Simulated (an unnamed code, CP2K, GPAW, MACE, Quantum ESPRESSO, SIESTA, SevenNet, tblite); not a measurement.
**tblite runs on rock-salt LaS, size series (64 atoms)**

Aim: run rock-salt LaS, size series (64 atoms) in tblite and see how near its forces come to a plane-wave reference.

Calculated with tblite 0.8.0; the method is named at each step.

### 1. Starting point

The cell holds 64 atoms: 32 La and 32 S. Its edges and angles: a = 11.708 Å, b = 11.708 Å, c = 11.708 Å, α = 90.0°, β = 90.0°, γ = 90.0°. It derives from LaS (rock-salt), repeated 2×2×2. Rock-salt LaS (a = 5.854 Å), 2 x 2 x 2 conventional cells; every coordinate displaced by a Gaussian of 0.03 Å. Then every atom was moved at random, 0.05 Å r.m.s. a Cartesian component.

The yardstick, on the same geometry:

| Item | Value |
| --- | --- |
| method | Kohn-Sham DFT, PBE, PAW, plane waves (unnamed code); cutoff 420 eV, Γ point, fermi-dirac smearing of 0.05 eV; PAW set soft_2 |
| r.m.s. force component | 0.4542 eV/Å |
| longest force | 1.847 eV/Å |
| pressure | 3.283 GPa |
| SCF cycles | 10 |
| time | 48 s on 4 threads of Arm Neoverse N1, shared host |
| CPU time | 3 min |

### 2. GFN1-xTB

Method: GFN1-xTB tight binding, diagonalisation.

Input file run.py:

```python
import numpy as np
from ase.io import read
from tblite.ase import TBLite

atoms = read("structure.xyz")
atoms.calc = TBLite(method="GFN1-xTB", electronic_temperature=580, accuracy=1.0, max_iterations=250, mixer_damping=0.1, verbosity=1)
energy = atoms.get_potential_energy()
forces = atoms.get_forces()
print(f"energy {energy:.6f} eV")
print("forces (eV/A)")
for i, (a, f) in enumerate(zip(atoms, forces)):
    print(f"{i:4d} {a.symbol:2s} {f[0]:10.5f} {f[1]:10.5f} {f[2]:10.5f}")
stress = -atoms.get_stress(voigt=False) * 160.21766
print("stress (GPa, compression positive)")
for row in stress:
    print(" ".join(f"{x:10.4f}" for x in row))
print("charges (e)")
print(np.array2string(atoms.get_charges(), precision=4, suppress_small=True, max_line_width=110, threshold=100000))
```

Input file structure.xyz:

```xyz
64
Lattice="11.70800 0.00000 0.00000 0.00000 11.70800 0.00000 0.00000 0.00000 11.70800" Properties=species:S:1:pos:R:3 pbc="T T T"
La 0.02400 0.02330 0.02740
S 2.83181 0.05070 11.70777
La 0.03372 2.91541 2.89316
S 2.92911 2.81624 2.91424
La 2.95159 0.07001 2.92466
S 0.04145 11.65789 2.98402
La 2.98835 2.93040 0.10432
S 0.05034 3.03097 0.12844
La 0.01440 0.05034 5.83691
S 2.89515 11.66456 5.76783
La 11.67557 2.96798 8.75676
S 2.80910 2.90651 8.85066
La 2.95135 11.68423 8.83439
S 0.06100 0.02740 8.75290
La 2.91998 3.07241 5.74160
S 11.69196 3.02219 5.80998
La 11.68564 5.85985 11.63319
S 2.95639 5.86887 0.10514
La 0.10432 8.78884 3.09267
S 2.81472 8.76836 2.88895
La 2.93215 5.81771 2.90042
S 0.00796 5.82801 3.00193
La 2.99432 8.77117 0.03629
S 11.70027 8.82725 11.67159
La 11.58823 5.88023 5.89381
S 3.02043 5.92870 5.84335
La 11.62874 8.85183 8.82350
S 2.95334 8.80805 8.73674
La 2.90241 5.98337 8.83146
S 0.02072 5.68716 8.72258
La 2.92161 8.82526 5.88175
S 0.02587 8.77737 5.79253
La 5.83913 11.61387 11.70133
S 8.71473 0.04110 0.01967
La 5.81326 2.89773 2.87092
S 8.72375 2.95674 2.96856
La 8.82783 11.66421 2.86366
S 5.84897 0.03419 2.84785
La 8.85125 2.87092 11.70624
S 5.84744 2.98191 0.04952
La 5.88233 0.00831 5.88538
S 8.83732 11.68693 5.88608
La 5.87531 2.94292 8.74798
S 8.83298 2.90639 8.85511
La 8.81753 0.01171 8.74435
S 5.79066 0.07446 8.72867
La 8.84083 2.96704 5.82297
S 5.98045 2.96856 5.86278
La 5.90001 5.83363 0.02166
S 8.83907 5.95387 0.08547
La 5.88163 8.82830 2.96224
S 8.72761 8.71825 2.96341
La 8.79388 5.92788 2.80149
S 5.87144 5.81794 2.91342
La 8.70841 8.72164 0.03700
S 5.85330 8.75618 11.61761
[... 4 atom lines left out ...]
La 8.80746 5.79768 8.75466
S 5.93432 5.82485 8.76039
La 8.81425 8.84422 5.82180
S 5.76537 8.82561 5.85622
```

Run with:

```sh
> OMP_NUM_THREADS=1 python run.py > output.txt
```

The program printed:

```text
------------------------------------------------------------
  cycle        total energy    energy error   density error
------------------------------------------------------------
      1     -139.9662369424  -1.3935315E+02   1.0034819E+00
      2     -142.8937375959  -2.9275007E+00   8.5538398E-01
      3     -275.2803547554  -1.3238662E+02   1.6425651E+00
      4     -203.9381875243   7.1342167E+01   1.0964095E+00
      5     -176.8596170214   2.7078571E+01   9.7516350E-01
      6     -166.6833913255   1.0176226E+01   8.4135716E-01
      7     -150.5044918850   1.6178899E+01   6.6161437E-01
      8     -164.8120272146  -1.4307535E+01   8.7022546E-01
      9     -202.4753779646  -3.7663351E+01   9.8204361E-01
     10     -148.6119193725   5.3863459E+01   5.7871118E-01
     11     -146.5283059999   2.0836134E+00   4.4890580E-01
     12     -152.2363961425  -5.7080901E+00   6.3253232E-01
     13     -200.7724083473  -4.8536012E+01   9.7682284E-01
     14     -174.9357925143   2.5836616E+01   9.6255645E-01
     15     -183.1888012850  -8.2530088E+00   9.6226817E-01
     16     -173.8544288292   9.3343725E+00   9.0590758E-01
     17     -144.6497755508   2.9204653E+01   5.4071112E-01
     18     -145.1544399471  -5.0466440E-01   4.7673728E-01
     19     -145.6969583700  -5.4251842E-01   5.5050035E-01
     20     -150.0807567420  -4.3837984E+00   6.1343549E-01
     21     -148.4592215263   1.6215352E+00   5.1018527E-01
     22     -146.4729274908   1.9862940E+00   3.6655257E-01
     23     -146.8665844584  -3.9365697E-01   3.2321344E-01
     24     -147.0129447053  -1.4636025E-01   3.4285552E-01
[...]
55     -148.6911946993  -6.5421383E-06   5.5968317E-04
     56     -148.6912001429  -5.4435878E-06   2.4754373E-04
     57     -148.6912008365  -6.9363284E-07   1.7934638E-04
     58     -148.6912013802  -5.4363178E-07   8.8475600E-05
     59     -148.6912014457  -6.5527558E-08   6.6831681E-05
     60     -148.6912015031  -5.7433653E-08   3.7637505E-05
     61     -148.6912015266  -2.3429749E-08   2.0067879E-05
     62     -148.6912015335  -6.9619830E-09   9.7737718E-06
------------------------------------------------------------
energy -4046.093683 eV
forces (eV/A)
   0 La   -0.27249    0.15251   -0.02742
   1 S     0.40230   -0.22463    0.05580
   2 La   -0.12058   -0.09067    0.26950
   3 S     0.00066    0.46037    0.10109
   4 La   -0.06103   -0.27931   -0.18726
   5 S    -0.13389    0.19467   -0.22516
   6 La   -0.08245    0.10867   -0.01093
   7 S    -0.06434   -0.33009   -0.51697
   8 La   -0.05328   -0.02897    0.03762
   9 S     0.21867    0.47050    0.38263
  10 La   -0.07980   -0.36424    0.22191
  11 S     0.50133    0.25903   -0.27913
  12 La   -0.06337   -0.04434   -0.26214
  13 S    -0.18985    0.04583    0.12041
  14 La    0.18705   -0.18889    0.22582
  15 S     0.13902   -0.23673    0.08102
  16 La    0.06922    0.18902    0.12423
  17 S    -0.06247   -0.00722   -0.40330
  18 La   -0.43996   -0.14891   -0.38362
  19 S     0.65772    0.08555    0.16372
  20 La    0.02175   -0.14232    0.11788
  21 S     0.00611    0.09382   -0.30497
  22 La   -0.08252    0.09846   -0.24237
  23 S    -0.00258   -0.12981    0.35937
[...]
56 La    0.15533    0.03159   -0.18533
  57 S     0.25943   -0.10195    0.16603
  58 La    0.29015    0.08672   -0.27653
  59 S    -0.43315   -0.02389    0.30520
  60 La    0.19893    0.05861    0.05711
  61 S    -0.29303    0.14242    0.28573
  62 La   -0.11381   -0.07099   -0.06512
  63 S     0.36968   -0.10252    0.06665
stress (GPa, compression positive)
    5.6490     0.0063    -0.0120
    0.0063     5.6773    -0.0098
   -0.0120    -0.0098     5.6658
charges (e)
[ 0.5149 -0.5214  0.5217 -0.5394  0.5237 -0.5205  0.5258 -0.5221  0.5213 -0.514   0.5214 -0.4989  0.5233
 -0.5143  0.5145 -0.5201  0.518  -0.5169  0.5299 -0.5201  0.5247 -0.5123  0.5102 -0.5051  0.5206 -0.5178
  0.5078 -0.5232  0.5098 -0.5247  0.5301 -0.5279  0.5053 -0.5141  0.5281 -0.5098  0.5095 -0.5176  0.514
 -0.5177  0.5162 -0.5183  0.5155 -0.5213  0.5064 -0.5154  0.5222 -0.5117  0.5151 -0.5305  0.5135 -0.5222
  0.5374 -0.5122  0.5068 -0.5263  0.5317 -0.5144  0.5071 -0.5123  0.5075 -0.5173  0.5209 -0.515 ]
```

Banners, paths, timers and routine set-up lines are dropped from the logs unmarked, and long logs keep their key lines alone; longer cuts are marked.

Numbers from this run, and their distance from the reference:

```
r.m.s. force component                  : 0.2368 eV/Å
r.m.s. difference of force components   : 244.2 meV/Å
longest difference of force vectors     : 1262 meV/Å
force difference over r.m.s. force      : 53.77 %
slope of forces against the reference's : 0.4913
correlation of force components         : 0.9425
pressure                                : 5.664 GPa
pressure difference                     : 2.381 GPa
```

Length of the force difference by element (eV/Å):

```csv
element,atoms,mean,most
La,32,0.41,1.3
S,32,0.33,0.84
```

Local excerpt of 9 atoms (numbers count through the whole input) about La33, picked at random; x, y, z are measured from there.

```csv
atom,x,y,z,distance (Å),bonds,Mulliken charge (e),Fx,Fy,Fz (eV/Å)
La33,0.00,0.00,0.00,0.00,6,0.51,-0.25,0.25,-0.19
S38,0.01,0.13,2.85,2.86,6,-0.52,0.13,-0.16,0.30
S56,0.01,-2.86,-0.08,2.86,6,-0.53,-0.01,-0.03,0.37
S34,2.88,0.14,0.03,2.88,6,-0.51,0.25,-0.32,-0.22
S46,-0.05,0.17,-2.97,2.98,6,-0.52,0.32,-0.24,0.23
S2,-3.01,0.14,0.01,3.01,6,-0.52,0.40,-0.22,0.06
S40,0.01,3.08,0.06,3.08,6,-0.52,0.22,-0.34,-0.35
La23,-2.84,-2.84,0.04,4.02,6,0.51,-0.08,0.10,-0.24
La59,-0.05,-2.83,-2.89,4.04,6,0.51,0.29,0.09,-0.28
```

Atoms are counted from 1 here, from 0 in the log.

Forces lie 54 % from the reference's; the SCF took 62 steps.

### 3. What came out

```
force difference from the reference : tblite GFN1-xTB, 54 %
```

In words: Tight binding differs by 54 % (tblite GFN1-xTB); it is another model, with fitted parameters of its own, and the xTB methods hold dispersion. Its pressure misses by +2.4 GPa. Periodic xTB results under one method name differ between programs and library versions. The reference's pressure of 3.3 GPa belongs to a cell and atoms that aren't relaxed at this level. The electronic-structure runs sample only Γ, in a cell whose shortest periodic width is 12 Å, which is coarse for a cell with partly filled levels. Spin–orbit coupling is left out, which matters for the levels of the heavy elements.

[Also dropped from logs without a mark: logging warnings of Python, and SIESTA's first energy breakdown and zero terms.]

[Logs are printed without paths, hosts, clocks, repeated set-up lines and the standing remarks that a program may print on its own settings, such as how far it seeks lower states.]

[Hosts, paths, dates, database ids (printed as entryN), source tags and the programs' standing remarks are cut or masked in the printed files.]

[This study's Quantum ESPRESSO runs used version 7.5.]
